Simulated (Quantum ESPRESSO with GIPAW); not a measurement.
**ZnSe (Stilleite): NMR parameters from first principles**

Wanted: NMR shieldings for each site of ZnSe (Stilleite).

**The experiment.** The 67Zn shift is 274 ppm against aqueous Zn2+, in “Local structures of polar wurtzites Zn1-xMgxO studied by Raman and 67Zn/25Mg NMR spectroscopies and by total neutron scattering” (2008; arXiv:0808.0492), quoting earlier work.

Main program and level: Quantum ESPRESSO with GIPAW 8.0dev (patched build); DFT, PBE, plane-wave PAW (pslibrary 1.0.0 recipes), scalar-relativistic, GIPAW; a patched development version of the program.

### 1. The starting structure

Symmetry: F-43m, No. 216, cubic system. The conventional cell has a = 5.668 Å, b = 5.668 Å, c = 5.668 Å, α = 90.00°, β = 90.00°, γ = 90.00°. Nearest to Se lie 4 Zn at 2.45 Å. Nearest to Zn lie 4 Se at 2.45 Å. Farther neighbours and most contacts between anions are not listed.

The cell is an entry of the Crystallography Open Database.

A relaxation of the atoms beforehand (Quantum ESPRESSO with GIPAW) moved none by more than 0.003 Å.

### 2. The SCF step

First the ground state. The response equations take the occupied wavefunctions as exact, so conv_thr is set much tighter than for an energy. No empty states are asked for: the response is solved without them. The mesh has a spacing of 0.18 Å⁻¹ at most. The PAW files were made with ld1.x from the pslibrary 1.0.0 recipes, with GIPAW reconstruction switched on.

scf.in reads:

```
&control
  calculation = 'scf'
  prefix = 'x'
  outdir = './tmp/'
  pseudo_dir = './'
/
&system
  ibrav = 0
  nat = 2
  ntyp = 2
  ecutwfc = 65
  ecutrho = 390
  nbnd = 14
/
&electrons
  conv_thr = 1.0d-10
  mixing_beta = 0.7
  electron_maxstep = 100
/
ATOMIC_SPECIES
  Se 78.971 Se.pbe-dn-kjpaw_psl.1.0.0-gipaw.UPF
  Zn 65.380 Zn.pbe-dn-kjpaw_psl.1.0.0-gipaw.UPF
CELL_PARAMETERS angstrom
  0.00000000 2.83380000 2.83380000
  2.83380000 0.00000000 2.83380000
  2.83380000 2.83380000 0.00000000
ATOMIC_POSITIONS crystal
  Se 0.75000000 0.75000000 0.75000000
  Zn 0.00000000 0.00000000 0.00000000
K_POINTS automatic
  11 11 11 0 0 0
```

Command:

```sh
$ mpirun -np 4 pw.x -nk 4 -in scf.in > scf.out
```

What it wrote:

```text
using ibrav=0 with symmetry is DISCOURAGED, use correct ibrav instead

     bravais-lattice index     =            0
     lattice parameter (alat)  =       7.5733  a.u.
     unit-cell volume          =     307.1384 (a.u.)^3
     number of atoms/cell      =            2
     number of atomic types    =            2
     number of electrons       =        28.00
     number of Kohn-Sham states=           14
     kinetic-energy cutoff     =      65.0000  Ry
     charge density cutoff     =     390.0000  Ry
     scf convergence threshold =      1.0E-10
     mixing beta               =       0.7000
     number of iterations used =            8  plain     mixing
     Exchange-correlation= SLA-PW-PBX-PBC
                           (   1   4   3   4   0   0   0)
[...]
Se               16.00    78.97100     Se( 1.00)
     Zn               12.00    65.38000     Zn( 1.00)

     24 Sym. Ops. (no inversion) found
[...]
number of k points=    56
[...]
Dense  grid:    39957 G-vectors     FFT dimensions: (  48,  48,  48)

     Smooth grid:    21883 G-vectors     FFT dimensions: (  40,  40,  40)

     Check: negative core charge=   -0.000002

     Initial potential from superposition of free atoms

     starting charge      27.9962, renormalised to      28.0000
     Starting wfcs are   18 randomized atomic wfcs

     Self-consistent Calculation

     iteration #  1     ecut=    65.00 Ry     beta= 0.70
     Davidson diagonalization with overlap
     ethr =  1.00E-02,  avg # of iterations =  1.6

     Threshold (ethr) on eigenvalues was too large:
     Diagonalizing with lowered threshold

     Davidson diagonalization with overlap
     ethr =  1.26E-04,  avg # of iterations =  3.9

     total energy              =    -645.61968368 Ry
     estimated scf accuracy    <       0.03775722 Ry

     iteration #  2     ecut=    65.00 Ry     beta= 0.70
     Davidson diagonalization with overlap
     ethr =  1.35E-04,  avg # of iterations =  2.2

     total energy              =    -645.62617208 Ry
     estimated scf accuracy    <       0.01033353 Ry

     iteration #  3     ecut=    65.00 Ry     beta= 0.70
[...]
total energy              =    -645.62908551 Ry
     estimated scf accuracy    <       0.00178894 Ry

[...]
total energy              =    -645.62945843 Ry
[...]
iteration # 13     ecut=    65.00 Ry     beta= 0.70
     Davidson diagonalization with overlap
     ethr =  3.31E-12,  avg # of iterations =  3.6

     total energy              =    -645.62945843 Ry
     estimated scf accuracy    <          8.4E-10 Ry

     iteration # 14     ecut=    65.00 Ry     beta= 0.70
     Davidson diagonalization with overlap
     ethr =  3.02E-12,  avg # of iterations =  2.2

     End of self-consistent calculation
     [one-electron energies left out]

!    total energy              =    -645.62945843 Ry
     total all-electron energy =     -8452.399529 Ry
     estimated scf accuracy    <          9.9E-11 Ry

     The total energy is the sum of the following terms:
     one-electron contribution =    -302.20142231 Ry
     hartree contribution      =     168.62019720 Ry
     xc contribution           =     -75.71932559 Ry
     ewald contribution        =    -199.98561049 Ry
     one-center paw contrib.   =    -236.34329723 Ry

     convergence has been achieved in  14 iterations
[...]
JOB DONE.
```

Wall time 20 s (4 MPI ranks of Arm Neoverse V1, shared host); peak memory 0.46 GiB; 81 s of CPU time.

It converged in 14 cycles to an estimated accuracy of 1e-10 Ry, on 56 irreducible k-points.

### 3. GIPAW: job nmr

A uniform field breaks periodicity, so gipaw.x applies it as a wave of small q and takes the limit. It solves for the first-order states, builds the induced current and gets the field at each nucleus by Biot–Savart; the PAW spheres add what the smooth waves miss near the nuclei. pawproj makes the reconstruction use the PAW data sets' own projectors.

nmr.in reads:

```
&inputgipaw
  job = 'nmr'
  prefix = 'x'
  tmp_dir = './tmp/'
  restart_mode = 'from_scratch'
  verbosity = 'low'
  q_gipaw = 0.01
  spline_ps = .true.
  conv_threshold = 1.0d-11
  use_nmr_macroscopic_shape = .false.
  pawproj(1) = .true.
  pawproj(2) = .true.
/
```

Command:

```sh
$ mpirun -np 4 gipaw.x -in nmr.in > nmr.out
```

What it wrote:

```text
[banner, memory and clock lines left out]
[a note of our patched build left out]

     Parallelizing q-star over 1 images

     IMPORTANT: XC functional enforced from input :
     Exchange-correlation= PBE
                           (   1   4   3   4   0   0   0)
     Any further DFT definition will be discarded
     Please, verify this is what you really want

     Check: negative core charge=   -0.000002
[...]
alpha_pv=     93.7486 eV

     spline_ps is .false., expect some extrapolation errors

     q-space interpolation up to    78.00 Rydberg

     GIPAW job: nmr
     NMR macroscopic correction: no
[...]
Computing the magnetic susceptibility     isolve=0    ethr=  0.1000E-10
     Starting from scratch
     k-point #    1 of    56      pool #  1    cpu time:       0.9
[...]
End of magnetic susceptibility calculation

     f-sum rule (1st term):
           -14.3497         -0.0000         -0.0000
            -0.0000        -14.3497          0.0000
             0.0000         -0.0000        -14.3497

     f-sum rule (2nd term):
            -0.0548         -0.0000          0.0000
             0.0000         -0.0548         -0.0000
             0.0000         -0.0000         -0.0548

     f-sum rule (should be   -14.3980):
           -14.4045         -0.0000         -0.0000
            -0.0000        -14.4045          0.0000
             0.0000         -0.0000        -14.4045

[... susceptibilities left out ...]
     Contributions to the NMR chemical shifts: -------------------------------

     Macroscopic shape contribution in ppm:                    0.00
             0.0000          0.0000          0.0000
             0.0000          0.0000          0.0000
             0.0000          0.0000          0.0000

     Core contribution in ppm:

     Atom  1  Se  pos: (  1.060660  1.060660  1.060660)  core sigma:        2630.94
     Atom  2  Zn  pos: (  0.000000  0.000000  0.000000)  core sigma:        2275.73

     Bare contribution in ppm:

     Atom  1  Se  pos: (  1.060660  1.060660  1.060660)  bare sigma:          65.99
[...]
Atom  2  Zn  pos: (  0.000000  0.000000  0.000000)  bare sigma:          32.95
[...]
Diamagnetic contribution in ppm:

     Atom  1  Se  pos: (  1.060660  1.060660  1.060660)  dia sigma:         318.04
[...]
Atom  2  Zn  pos: (  0.000000  0.000000  0.000000)  dia sigma:         212.92
[...]
Paramagnetic contribution in ppm:

     Atom  1  Se  pos: (  1.060660  1.060660  1.060660)  para sigma:        -423.86
[...]
Atom  2  Zn  pos: (  0.000000  0.000000  0.000000)  para sigma:         652.58
[...]
Paramagnetic US occ-occ contribution in ppm:

     Atom  1  Se  pos: (  1.060660  1.060660  1.060660)  para_oo sigma:         -10.52
[...]
Atom  2  Zn  pos: (  0.000000  0.000000  0.000000)  para_oo sigma:          -1.73
[...]
Paramagnetic US L_R Q_R contribution in ppm:

     Atom  1  Se  pos: (  1.060660  1.060660  1.060660)  para_lq sigma:        -856.92
[...]
Atom  2  Zn  pos: (  0.000000  0.000000  0.000000)  para_lq sigma:       -1872.78
[...]
Total NMR chemical shifts in ppm: ---------------------------------------
     (adopting the Simpson convention for anisotropy and asymmetry)-----------

     Atom  1  Se  pos: (  1.060660  1.060660  1.060660)  Total sigma:        1723.66
          1723.6634         -0.0000          0.0000
            -0.0000       1723.6634         -0.0000
             0.0000         -0.0000       1723.6634

     Se      1    anisotropy:      0.00    eta:    0.0000
[...]
Atom  2  Zn  pos: (  0.000000  0.000000  0.000000)  Total sigma:        1299.67
          1299.6692         -0.0000          0.0000
             0.0000       1299.6692          0.0000
            -0.0000          0.0000       1299.6692

     Zn      2    anisotropy:      0.00    eta:    0.0000
[...]
```

It took 4.6 min on 4 MPI ranks; peak memory 0.31 GiB.

The f-sum rule is met to 0.0065 of 14.4 (0.05 %). Converged shieldings require that this miss be small, but a small miss does not prove them.

From the symmetric part of each tensor, with principal values σ11 ≤ σ22 ≤ σ33: σ_iso is their mean, the span is σ33 − σ11 and the skew 3(σ_iso − σ22)/span. (gipaw.x prints an anisotropy in another convention.)

```csv
site,atom no.,atoms in cell,σ_iso (ppm),span (ppm),skew
Se,1,1,1723.7,0.0,-
Zn,2,1,1300,0,-
```

The macroscopic shape term is switched off. For a spherical sample the valence susceptibility of this run would add about 14 ppm to every site, a rough estimate, since the susceptibility converges slowly and lacks part of the PAW terms. Differences within the crystal don't depend on it, but shieldings of different compounds can't be compared to better than about that much without it.

Se and Zn sit on cubic site symmetry, where the tensor must be isotropic.

How the isotropic values are made up (ppm). The core part is that of the free atom's core; bare is the current of the smooth valence states; the last two are what the PAW spheres add to the diamagnetic and the paramagnetic current:

```csv
site,core,bare,"reconstruction, dia","reconstruction, para"
Se,2630.9,66.0,318.0,-1291.3
Zn,2275.7,33.0,212.9,-1221.9
```

### 4. From shieldings to shifts

Covalently bonded atoms count as neighbours within 1.18 times the sum of their radii. Otherwise a cation's neighbours lie within 1.2 times its shortest bond (1.3 for large cations, each anion's radius taken off where they differ), and an anion's are the cations that count it.

```csv
site,atom no.,atoms in cell,surroundings,bonds (Å),σ_iso (ppm)
Se,1,1,bound to Zn4,2.454,1723.7
Zn,2,1,ZnSe4,2.454,1300
```

### 5. Other settings and structures

Each row names what was changed: another mesh tests the sampling of the zone; another functional shows how far the paramagnetic term hangs on the exchange-correlation form; another cutoff tests the basis.

Changes of σ_iso (ppm) against the run above (PBE, cutoffs 65 and 390 Ry, mesh 11×11×11, 20 min). Times are CPU times of pw.x and gipaw.x together, on 4 MPI ranks of Arm Neoverse V1, shared host; on a shared host they are rough. A run is marked as doubtful where the f-sum miss passes 0.015 electrons, or that much for each three atoms in larger cells (with Tl, Pb, Hg, Bi or Sn a third of that, or a mesh spacing over 0.26 Å⁻¹), or where the susceptibility is unphysically large.

```csv
run,CPU time,f-sum miss,Se,Zn
mesh 13×13×13,30 min,0.0022,+52.5,-1.4
LDA,20 min,0.011,-222.6,-30.1
cutoffs 45 and 280 Ry (coarse on purpose),15 min,0.0024,-45.2,-2.1
mesh 7×7×7 (marked),7.2 min,0.082,-568.5,+3.5
Wu-Cohen,20 min,0.0089,-115.1,-14.8
```

The largest move is -568.5 ppm, on Se, from mesh 7×7×7.

### 6. A run with a fault

For contrast, the same job on a spoilt input.

Edit scf.in of step 2 so:

```diff
@@ -20,4 +20,4 @@
 ATOMIC_SPECIES
-  Se 78.971 Se.pbe-dn-kjpaw_psl.1.0.0-gipaw.UPF
-  Zn 65.380 Zn.pbe-dn-kjpaw_psl.1.0.0-gipaw.UPF
+  Se 78.971 Se.pbe-dn-kjpaw_psl.1.0.0.UPF
+  Zn 65.380 Zn.pbe-dn-kjpaw_psl.1.0.0.UPF
 CELL_PARAMETERS angstrom
```

Command:

```sh
$ mpirun -np 4 pw.x -nk 4 -in scf.in > scf.out
```

This SCF reached its threshold; then the response:

Edit nmr.in of step 3 so:

```diff
@@ -10,4 +10,2 @@
   use_nmr_macroscopic_shape = .false.
-  pawproj(1) = .true.
-  pawproj(2) = .true.
 /
```

Command:

```sh
$ mpirun -np 4 gipaw.x -in nmr.in > nmr.out
```

What it wrote:

```text
[banner, memory and clock lines left out]
[a note of our patched build left out]

     Parallelizing q-star over 1 images

     IMPORTANT: XC functional enforced from input :
     Exchange-correlation= PBE
                           (   1   4   3   4   0   0   0)
     Any further DFT definition will be discarded
     Please, verify this is what you really want

     Check: negative core charge=   -0.000002

     WARNING: the pseudopotential of Se has no GIPAW data: results for this element lack core and reconstruction terms
     WARNING: the pseudopotential of Zn has no GIPAW data: results for this element lack core and reconstruction terms
[...]
alpha_pv=     93.7486 eV

     spline_ps is .false., expect some extrapolation errors

     q-space interpolation up to    78.00 Rydberg

     GIPAW job: nmr
     NMR macroscopic correction: no
[...]
Computing the magnetic susceptibility     isolve=0    ethr=  0.1000E-10
     Starting from scratch
     k-point #    1 of    56      pool #  1    cpu time:       0.8
[...]
Paramagnetic contribution in ppm:

     Atom  1  Se  pos: (  1.060660  1.060660  1.060660)  para sigma:           0.00
[...]
Atom  2  Zn  pos: (  0.000000  0.000000  0.000000)  para sigma:           0.00
[...]
Paramagnetic US occ-occ contribution in ppm:

     Atom  1  Se  pos: (  1.060660  1.060660  1.060660)  para_oo sigma:           0.00
[...]
Atom  2  Zn  pos: (  0.000000  0.000000  0.000000)  para_oo sigma:           0.00
[...]
Paramagnetic US L_R Q_R contribution in ppm:

     Atom  1  Se  pos: (  1.060660  1.060660  1.060660)  para_lq sigma:           0.00
[...]
Atom  2  Zn  pos: (  0.000000  0.000000  0.000000)  para_lq sigma:           0.00
[...]
Total NMR chemical shifts in ppm: ---------------------------------------
     (adopting the Simpson convention for anisotropy and asymmetry)-----------

     Atom  1  Se  pos: (  1.060660  1.060660  1.060660)  Total sigma:          65.99
[...]
Se      1    anisotropy:     -0.00    eta:    0.0000
[...]
Atom  2  Zn  pos: (  0.000000  0.000000  0.000000)  Total sigma:          32.95
[...]
Zn      2    anisotropy:      0.00    eta:    0.0000
[...]
```

It took 4.6 min on 4 MPI ranks; peak memory 0.31 GiB; 18 min of CPU time.

The run ends without an error, but the fault (files without GIPAW data) moves σ_iso of Se by -1657.7 ppm (both without the shape term); the f-sum rule is missed by 0.0065 electrons. Its numbers are not to be used. Without partial waves and core orbitals the core and reconstruction terms are missing.

### 7. Comparison with the measured values

Without a fitted line the measured shift still tests the calculation: for an exact theory σ + δ is one number for all compounds of a nucleus, up to the shape term, which is left out of σ and differs by some ppm between compounds.

```csv
"nucleus, site",σ_iso (ppm),measured δ (ppm),σ + δ (ppm),"σ + δ of other compounds, same level"
"67Zn, Zn",1300,274,1574,"ZnS 1617, ZnO 1681"
```

### 8. What came out

| Property | Result |
| --- | --- |
| 67Zn shielding without shape term | 1300 ppm |
| 77Se shielding without shape term | 1723.7 ppm |

What this shows: 67Zn has one site (ZnSe4), with isotropic shielding 1300 ppm (shape term left out). A shift needs a reference, δ = σ_ref − σ, fixed on measured compounds; for 67Zn of this kind at this level too few were at hand, or they scattered too widely about a line, so none is given. For 67Zn, σ + δ is 1574 ppm here and 1649 ppm on average over 2 other sites: with that reference and slope one the shift would be off by +75 ppm. Going to mesh 13×13×13 changes no isotropic shielding by more than 52.6 ppm, a first measure of the error left in that respect. A higher cutoff was not carried through on these files. The cheaper run with cutoffs 45 and 280 Ry takes about 75 % of the time and is off by 2.1 ppm on Zn, and by 45.2 ppm at most. The largest change with the functional is 222.6 ppm in absolute shielding; part of that drops out once each functional has its own reference line. This build of gipaw.x prints that it is not audited and that its numbers are no references by themselves. It also reports spline_ps as false although the input sets it; why was not traced.

[Banner, clock, file and message-heading lines were taken out of the pw.x and gipaw.x logs.]

[Logs are printed without paths, hosts, clocks, repeated set-up lines and the standing remarks that a program may print on its own settings, such as how far it seeks lower states.]

[Hosts, paths, dates, database ids (printed as entryN), source tags and the programs' standing remarks are cut or masked in the printed files.]

[Where no reference line passes its bar on scatter, no shift is given, so a measured shift of this compound may stand uncompared.]
